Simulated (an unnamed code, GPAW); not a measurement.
# Accuracy in the optics of SiSe2 (model structure), part 2 of 2

How far do the settings move the optical read-outs of SiSe2 (model structure)? The structure is a model built here, which may or may not match a known phase. The cell is first relaxed with the unnamed code.

GPAW 26.7.0; DFT, PBE, plane-wave PAW (GPAW data sets), scalar-relativistic, RPA, optical limit.

So far. Step 6 (Scissors of 1 eV): The static polarisability goes from 4.60 to 3.74 Å. Step 8 (Fewer bands): The static polarisability goes from 4.60 to 4.55 Å.

## (9) Local-field cutoff, 100 eV

Local fields come from the short-wavelength part of the response; the cutoff sets how many plane waves describe it.

Contents of df.py:

```python
from gpaw.response.df import DielectricFunction

df = DielectricFunction('full.gpw', frequencies={'type': 'nonlinear', 'domega0': 0.03, 'omega2': 8},
                        ecut=100,
                        eta=0.2,
                        nbands=44,
                        truncation='2D',
                        txt='df.txt')
for direction in ['z']:
    df.get_polarizability(xc='RPA', direction=direction, filename=f'df_{direction}.csv')
```

Run with:

```sh
$ OMP_NUM_THREADS=1 python df.py
```

Numbers of over 12 decimals in the logs are rounded to 6 here.

The program printed:

```text
Using integrator: PointIntegrator
NonLinearFrequencyDescriptor(from 0.000 to 36.497 eV, 422 points)
Nonperiodic BCs:  [False False  True]
Using integrator: PointIntegrator
NonLinearFrequencyDescriptor(from 0.000 to 36.497 eV, 422 points)
Nonperiodic BCs:  [False False  True]

Calculating chi0 body with:
    Ground state adapter containing:
    Number of spins: 1
    Number of kpoints: 324
    Number of irreducible kpoints: 91
    Number of completely occupied states: 8
    Number of partially occupied states: 8

    Linear response parametrization:
    q_c: [0.0, 0.0, 0.0]
[...]
Calculating chi0 optical extensions with:
    Ground state adapter containing:
    Number of spins: 1
    Number of kpoints: 324
    Number of irreducible kpoints: 91
    Number of completely occupied states: 8
    Number of partially occupied states: 8

    Linear response parametrization:
    Number of frequency points: 422
    Planewave cutoff: 100.0
    Number of bands: 44
    Number of planewaves: 457
    Broadening (eta): 0.2
Integrating chi0 head and wings.

Symmetries of q_c:
    Direct symmetries (Uq -> q): 4
    Indirect symmetries (TUq -> q): 0
In total 4 allowed symmetries.

91 groups of equivalent kpoints. 71.913580% reduction.

Integral kind: spectral function wings
```

The runs together. Table of Im polarisability per area by photon energy; read off at these points:

| photon energy (eV) | base run (Å) | local-field cutoff, 100 eV (Å) |
| --- | --- | --- |
| 0.0 | 0 | 0 |
| 0.5 | 3.3e-4 | 3.2e-4 |
| 1.0 | 6.7e-4 | 6.7e-4 |
| 1.5 | 0.00109 | 0.00107 |
| 2.0 | 0.00161 | 0.00158 |
| 2.5 | 0.00223 | 0.00218 |
| 3.0 | 0.00332 | 0.00324 |
| 3.5 | 0.00595 | 0.00575 |
| 4.0 | 0.0106 | 0.0100 |
| 4.5 | 0.0125 | 0.0123 |
| 5.0 | 0.0135 | 0.0131 |
| 5.5 | 0.0318 | 0.0296 |
| 6.0 | 0.0444 | 0.0436 |
| 6.5 | 0.0515 | 0.0514 |
| 7.0 | 0.0597 | 0.0601 |
| 7.5 | 0.0659 | 0.0660 |
| 8.0 | 0.0825 | 0.0815 |
| 8.5 | 0.110 | 0.108 |
| 9.0 | 0.112 | 0.109 |
| 9.5 | 0.102 | 0.102 |
| 10.0 | 0.105 | 0.104 |
| 10.5 | 0.131 | 0.129 |
| 11.0 | 0.162 | 0.165 |
| 11.5 | 0.146 | 0.148 |
| 12.0 | 0.145 | 0.147 |
| 12.5 | 0.155 | 0.157 |
| 13.0 | 0.175 | 0.177 |
| 13.5 | 0.188 | 0.189 |
| 14.0 | 0.185 | 0.187 |
| 14.5 | 0.196 | 0.199 |
| 15.0 | 0.221 | 0.226 |
| 15.5 | 0.253 | 0.260 |
| 16.0 | 0.333 | 0.341 |
| 16.5 | 0.410 | 0.420 |
| 17.0 | 0.520 | 0.531 |
| 17.5 | 0.609 | 0.619 |
| 18.0 | 0.652 | 0.660 |

## (10) Coarser mesh, 12×12×1

The spectrum is a sum over the zone, so the mesh is the first thing to converge.

This step: DFT, PBE, plane-wave PAW (GPAW data sets), scalar-relativistic, bands at fixed density (GPAW 26.7.0).

Contents of nscf.py:

```python
from ase.dft.bandgap import bandgap
from gpaw import GPAW, FermiDirac

calc = GPAW('gs.gpw').fixed_density(kpts={'size': (12, 12, 1), 'gamma': True}, nbands=50, convergence={'bands': 44},
                                    occupations=FermiDirac(0.001), txt='nscf.txt')
print('gap (eV)', bandgap(calc, output=None)[0])
print('direct gap (eV)', bandgap(calc, direct=True, output=None)[0])
print('top band over the Fermi level (eV)', min(calc.get_eigenvalues(kpt=k)[43] for k in range(len(calc.get_ibz_k_points()))) - calc.get_fermi_level())
calc.write('full.gpw', mode='all')
```

Run with:

```sh
$ OMP_NUM_THREADS=1 python nscf.py
```

The program printed:

```text
Diagonalizing LCAO Hamiltonian
Converting LCAO to pw mode
convergence criteria:
- Maximum integral of absolute [eigenst]ate change: 4e-08 eV^2 / valence electron
maximum number of iterations: 150

SCF iterations
|iter     |      energy | eigst |  dens |
|iter:   1||             | +3.69 |       |
|iter:   2||             | +2.28 |       |
|iter:   3||             | +1.24 |       |
[...]
|iter:  17||             | -6.68 |       |
|iter:  18||             | -7.07 |       |
|iter:  19||             | -7.41c|       |
SCF steps: 19
  __  _  _
 | _ |_)|_||  |
 |__||  | ||/\| - 26.7.0

Versions:
  Python: 3.12.14
  ASE:    3.29.0
  Numpy:  2.5.5
  Scipy:  1.18.1
  Libxc:  7.0.0

Input parameters:
  mode=PW(ecut=500.0),
  convergence={'bands': 44},
  gpts=array([ 20,  20, 100]),
  kpts=MonkhorstPack(size=(12, 12, 1), gamma=True),
  maxiter=150,
  nbands=50,
  occupations=Occupations(name='fermi-dirac', width=0.001, fixmagmom=False),
  parallel={},
  xc=XC(name='PBE')

--- standard output ---
gap (eV) 0.493473
direct gap (eV) 1.088462
top band over the Fermi level (eV) 18.277955
```

This step gave:

- gap on the k-mesh: 0.4935 eV

## (11) Dielectric function on the coarser mesh, 12×12×1

This step: DFT, PBE, plane-wave PAW (GPAW data sets), scalar-relativistic, RPA, optical limit (GPAW 26.7.0).

Contents of df.py:

```python
from gpaw.response.df import DielectricFunction

df = DielectricFunction('full.gpw', frequencies={'type': 'nonlinear', 'domega0': 0.03, 'omega2': 8},
                        ecut=30,
                        eta=0.2,
                        nbands=44,
                        truncation='2D',
                        txt='df.txt')
for direction in ['x']:
    df.get_polarizability(xc='RPA', direction=direction, filename=f'df_{direction}.csv')
```

Run with:

```sh
$ OMP_NUM_THREADS=1 python df.py
```

The program printed:

```text
Using integrator: PointIntegrator
NonLinearFrequencyDescriptor(from 0.000 to 36.497 eV, 422 points)
Nonperiodic BCs:  [False False  True]
Using integrator: PointIntegrator
NonLinearFrequencyDescriptor(from 0.000 to 36.497 eV, 422 points)
Nonperiodic BCs:  [False False  True]

Calculating chi0 body with:
    Ground state adapter containing:
    Number of spins: 1
    Number of kpoints: 144
    Number of irreducible kpoints: 43
    Number of completely occupied states: 8
    Number of partially occupied states: 8

    Linear response parametrization:
    q_c: [0.0, 0.0, 0.0]
[...]
Calculating chi0 optical extensions with:
    Ground state adapter containing:
    Number of spins: 1
    Number of kpoints: 144
    Number of irreducible kpoints: 43
    Number of completely occupied states: 8
    Number of partially occupied states: 8

    Linear response parametrization:
    Number of frequency points: 422
    Planewave cutoff: 30.0
    Number of bands: 44
    Number of planewaves: 83
    Broadening (eta): 0.2
Integrating chi0 head and wings.

Symmetries of q_c:
    Direct symmetries (Uq -> q): 4
    Indirect symmetries (TUq -> q): 0
In total 4 allowed symmetries.

43 groups of equivalent kpoints. 70.138889% reduction.

Integral kind: spectral function wings
```

Numbers from this step:

```
static polarisability along x : 4.668 Å
```

The sum runs over mesh points 0.17 Å⁻¹ apart with no interpolation, so peaks are partly noise of the mesh; over so small a direct gap single mesh points weigh heavily, so ε∞, n and their changes from run to run can be far off.

The runs together. Table of absorbance of the free sheet by photon energy; read off at these points:

| photon energy (eV) | base run (%) | dielectric function on the coarser mesh, 12×12×1 (%) |
| --- | --- | --- |
| 0.0 | 0 | 0 |
| 1.0 | 0.175 | 0.206 |
| 2.0 | 1.56 | 1.70 |
| 3.0 | 5.40 | 5.87 |
| 4.0 | 16.4 | 15.1 |
| 5.0 | 17.8 | 17.4 |
| 5.2 | 18.3 | 15.0 |
| 6.0 | 15.2 | 15.4 |
| 7.0 | 12.9 | 12.3 |
| 8.0 | 10.3 | 9.73 |
| 9.0 | 8.37 | 7.76 |
| 10.0 | 5.66 | 5.56 |
| 11.0 | 4.70 | 4.89 |
| 12.0 | 4.53 | 4.49 |
| 13.0 | 4.15 | 3.77 |
| 14.0 | 3.79 | 3.90 |
| 15.0 | 3.34 | 3.41 |
| 16.0 | 3.00 | 3.12 |
| 17.0 | 2.48 | 2.51 |
| 18.0 | 2.32 | 2.33 |

The static polarisability goes from 4.60 to 4.67 Å.

## (12) The ladder

Missteps, static runs and runs along another axis are left out of this table.

The runs compared:

| no. | run | static polarisability along x (Å) |
| --- | --- | --- |
| 1 | dielectric function, RPA | 4.599 |
| 2 | scissors of 1 eV | 3.74 |
| 3 | fewer bands | 4.553 |
| 4 | dielectric function on the coarser mesh, 12×12×1 | 4.668 |

## (13) Summary of results

| Property | Result |
| --- | --- |
| static polarisability along x | 4.60 Å |

What this shows: The static polarisability, missteps apart, moves most in “scissors of 1 eV” (-19 %), “dielectric function on the coarser mesh, 12×12×1” (+1 %) and “fewer bands” (-1 %). On the mesh the gap is 0.49 eV and the least direct gap 1.09 eV, so on this mesh the band edges lie at different points. Across the runs of step 12 the static polarisability along x runs from 3.74 Å (scissors of 1 eV) to 4.67 Å (dielectric function on the coarser mesh, 12×12×1). Excitons and phonon-assisted transitions are missing; PBE gaps are as a rule too small, which pulls the onset down and the polarisability up. The curves end at 18 eV, about where the summed bands run out. GPAW gives the polarisability directly, with the Coulomb interaction cut off across the sheet. In the base run the sum runs over mesh points 0.11 Å⁻¹ apart with no interpolation, so peaks are partly noise of the mesh; over so small a direct gap single mesh points weigh heavily, so ε∞, n and their changes from run to run can be far off.

[Machine, clock and banner lines and Python warnings are left out of the logs.]

[Logs are printed without paths, hosts, clocks, repeated set-up lines and the standing remarks that a program may print on its own settings, such as how far it seeks lower states.]

[Hosts, paths, dates, database ids (printed as entryN), source tags and the programs' standing remarks are cut or masked in the printed files.]
